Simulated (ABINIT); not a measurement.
# Beyond one shot: Mg2Si (Fm-3m), part 3 of 3

Aim: iterate the self-energy on Mg2Si (Fm-3m) and follow the gap from cycle to cycle.

ABINIT 10.8.3; PBE and many-body steps on it, plane waves. Known limits of the many-body steps: not at the basis limit; mesh may overstate the screening; coarse k mesh.

So far. Step 8 (evGW0, cycle 4): Against the cycle before, the gap moves by −0.005 eV. Step 11 (evGW, cycle 1): Against G0W0 in ABINIT (4×4×4 mesh, 246 bands, screening to 195.9 eV, Godby-Needs plasmon pole), the gap moves by +0.131 eV.

## 13. Screening, 4×4×4 mesh, 246 bands, screening to 195.9 eV

This step: RPA screening on PBE from quasiparticle energies, plane waves, norm-conserving pseudopotentials.

The input, run.abi:

```
acell 3*1.0 Angstrom
rprim 
  -0.000000000000 3.175000000000 3.175000000000
  3.175000000000 -0.000000000000 3.175000000000
  3.175000000000 3.175000000000 -0.000000000000
ntypat 2
znucl 12 14
natom 3
typat 1 1 2
xred 
  0.250000000000 0.250000000000 0.250000000000
  0.750000000000 0.750000000000 0.750000000000
  0.000000000000 0.000000000000 0.000000000000
pp_dirpath "pseudos"
pseudos "Mg.upf, Si.upf"
ecut 38
ngkpt 4 4 4
nshiftk 1
shiftk 0 0 0
kptopt 1
chksymbreak 0
istwfk *1
occopt 1
irdwfk 1
optdriver 3
nband 246
ecuteps 7.2
inclvkb 2
awtr 1
symchi 1
irdqps 1
gwcalctyp 10
nqptdm 7
qptdm 
  0.2500000000 0.0000000000 0.0000000000
  0.5000000000 0.0000000000 0.0000000000
  0.2500000000 0.2500000000 0.0000000000
  0.5000000000 0.2500000000 0.0000000000
  -0.2500000000 0.2500000000 0.0000000000
  0.5000000000 0.5000000000 0.0000000000
  -0.2500000000 0.5000000000 0.2500000000
indata_prefix "in"
outdata_prefix "out"
tmpdata_prefix "tmp"
```

The input, mrgscr.stdin:

```
2
merged
q0_SCR
out_SCR
1
```

Started as:

```sh
> OMP_NUM_THREADS=1 mpirun -n 4 abinit run.abi > log; mrgscr < mrgscr.stdin
```

The program printed:

```text
.Version 10.8.3 of ABINIT. v10.8.2 released Aug 2026.

 Symmetries : space group Fm -3 m (#225); Bravais cF (face-center cubic)
[... echo of the input left out ...]
== DATASET  1 ==================================================================
-   mpi_nproc: 4, omp_nthreads: 1 (-1 if OMP is not activated)

--- !DatasetInfo
iteration_state: {dtset: 1, }
dimensions: {natom: 3, nkpt: 8, mband: 246, nsppol: 1, nspinor: 1, nspden: 1, mpw: 4909, }
cutoff_energies: {ecut:  38.0, pawecutdg:  -1.0, }
[...]
q-point number  1        q = ( 0.250000, 0.000000, 0.000000) [r.l.u.]
--------------------------------------------------------------------------------
[... chi0 elements left out ...]
  Average fulfillment of the sum rule on Im[epsilon] for q-point    2 :     82.40  [%]

--------------------------------------------------------------------------------
  q-point number  2        q = ( 0.500000, 0.000000, 0.000000) [r.l.u.]
--------------------------------------------------------------------------------
[... chi0 elements left out ...]
  Average fulfillment of the sum rule on Im[epsilon] for q-point    3 :     78.72  [%]

 [... 5 further q-points ...]
```

Elapsed: 2.4 min, on 4 MPI ranks of Arm Neoverse V1, shared host; peak memory 2.2 GiB.

This step gave:

- plasma frequency: 22.74 eV
- plane waves in the screening matrix: 411

This screening reads the quasiparticle levels of the cycle before.

## 14. evGW, cycle 2

This step: evGW on PBE, plane waves, norm-conserving pseudopotentials.

Edit run.abi of step 13 so:

```diff
@@ -24,12 +24,10 @@
 irdwfk 1
-optdriver 3
+optdriver 4
 nband 246
-ecuteps 7.2
-inclvkb 2
-awtr 1
-symchi 1
-irdqps 1
 gwcalctyp 10
-nqptdm 7
-qptdm 
+ecutsigx 38
+symsigma 1
+nkptgw 8
+kptgw 
+  0.0000000000 0.0000000000 0.0000000000
   0.2500000000 0.0000000000 0.0000000000
@@ -41,2 +39,15 @@
   -0.2500000000 0.5000000000 0.2500000000
+bdgw 
+  9 16
+  9 16
+  9 16
+  9 16
+  9 16
+  9 16
+  9 16
+  9 16
+ecuteps 7.2
+irdscr 1
+ppmodel 1
+irdqps 1
 indata_prefix "in"
```

Started as:

```sh
> OMP_NUM_THREADS=1 mpirun -n 4 abinit run.abi > log
```

The program printed:

```text
.Version 10.8.3 of ABINIT. v10.8.2 released Aug 2026.

 Symmetries : space group Fm -3 m (#225); Bravais cF (face-center cubic)
[... echo of the input left out ...]
== DATASET  1 ==================================================================
-   mpi_nproc: 4, omp_nthreads: 1 (-1 if OMP is not activated)

--- !DatasetInfo
iteration_state: {dtset: 1, }
dimensions: {natom: 3, nkpt: 8, mband: 246, nsppol: 1, nspinor: 1, nspden: 1, mpw: 4909, }
cutoff_energies: {ecut:  38.0, pawecutdg:  -1.0, }
[...]
.  kptgw no:  3; Maximum DeltaE = (   0.019   0.015) for band index:  1
[...]
.  kptgw no:  7; Maximum DeltaE = (   0.019   0.001) for band index:  1
.  kptgw no:  8; Maximum DeltaE = (   0.014   0.005) for band index:  2

== END DATASET(S) ==============================================================
================================================================================

 -outvars: echo values of variables after computation  --------
           etotal      0.0000000000E+00
            nband         246
             nkpt           8
          spgroup         225
 [... the other variables as echoed above ...]

 Calculation completed.
```

Run time: 10 min. Hardware: 4 MPI ranks; peak memory 2.5 GiB.

Numbers from this step:

| Item | Value |
| --- | --- |
| quasiparticle gap on the mesh | 0.7870 eV |
| gap of the density functional on the mesh | 0.2028 eV |
| k of the valence top | 0, 0, 0 |
| k of the conduction bottom | 0.5, 0.5, 0 |
| least direct quasiparticle gap on the computed points | 2.505 eV |

Against the cycle before, the gap moves by +0.005 eV.

## 15. The runs together

Times are wall times on 4 MPI ranks of Arm Neoverse V1, shared host, good to a factor of about two. A run's time includes the screening step that it read.

| run | mesh | bands | screening cutoff (eV) | DFT gap (eV) | gap on the mesh (eV) | direct (eV) | ε∞ used | time |
| --- | --- | --- | --- | --- | --- | --- | --- | --- |
| G0W0 | 4×4×4 | 246 | 195.9 | 0.203 | 0.651 | 2.344 | 27.73 | 3.6 min |
| evGW0, cycle 1 | 4×4×4 | 246 | 195.9 | 0.203 | 0.804 | 2.505 | 27.73 | 13 min |
| evGW0, cycle 2 | 4×4×4 | 246 | 195.9 | 0.203 | 0.703 | 2.409 | 27.73 | 13 min |
| evGW0, cycle 3 | 4×4×4 | 246 | 195.9 | 0.203 | 0.722 | 2.425 | 27.73 | 13 min |
| evGW0, cycle 4 | 4×4×4 | 246 | 195.9 | 0.203 | 0.717 | 2.422 | 27.73 | 13 min |
| evGW, cycle 1 | 4×4×4 | 246 | 195.9 | 0.203 | 0.782 | 2.503 | 22.75 | 13 min |
| evGW, cycle 2 | 4×4×4 | 246 | 195.9 | 0.203 | 0.787 | 2.505 | 22.19 | 13 min |

## 16. What came out

```yaml
g0w0: 0.651 eV
evgw0_cycle_1: 0.804 eV
evgw0_cycle_2: 0.703 eV
evgw0_cycle_3: 0.722 eV
evgw0_cycle_4: 0.717 eV
evgw_cycle_1: 0.782 eV
evgw_cycle_2: 0.787 eV
known_limits: not at the basis limit; mesh may overstate the screening; coarse k mesh
```

In words: Only the bands that the input lists are updated; the others, empty or deep, keep the functional's energies or take a rigid shift. The evGW loop starts from the last levels of evGW0, so its cycles and time come on top of those. evGW0 ends at 0.72 eV, +0.07 eV from G0W0, after 4 cycles that took 42 min beside the first screening; the last moved the gap by 0.005 eV. evGW ends at 0.79 eV, +0.14 eV from G0W0, after 2 cycles that took 26 min beside the first screening; the last moved the gap by 0.005 eV. The first cycle of evGW0 takes the full correction, without the factor Z, so it overshoots the one-shot value. Bands and cutoff are finite, so the gap is not at the basis limit. The miss can reach some tenths of an eV and take either sign; the mesh is an error of its own. The 4×4×4 mesh is coarse for this cell, which bears on the long-range parts of exchange and screening. For the PBE start: The RPA ε∞ on this mesh reaches over 25; with a narrow direct gap a coarse mesh can overstate it, and the correction is then too small. In the updated screening the q = 0 part is built from Kohn-Sham bands under a rigid shift, the other q from the quasiparticle levels.

[Paths, hosts, dates, memory and timing lines, banners, echoed tables and standing remarks are left out of the program output.]

[Logs are printed without paths, hosts, clocks, repeated set-up lines and the standing remarks that a program may print on its own settings, such as how far it seeks lower states.]

[Runs of the session that timed out or met a known fault of the program may be left out.]

[Hosts, paths, dates, database ids (printed as entryN), source tags and the programs' standing remarks are cut or masked in the printed files.]

[G0W0 gaps are taken among the corrected bands and points alone; a level outside them can change the order at an edge.]

[Where the unnamed code stands beside ABINIT at settings called matched, ABINIT's density can come from a denser mesh and the files from another edition; pairs whose starting gaps differed by over 0.03 eV were left out, so agreement reads better than it is.]
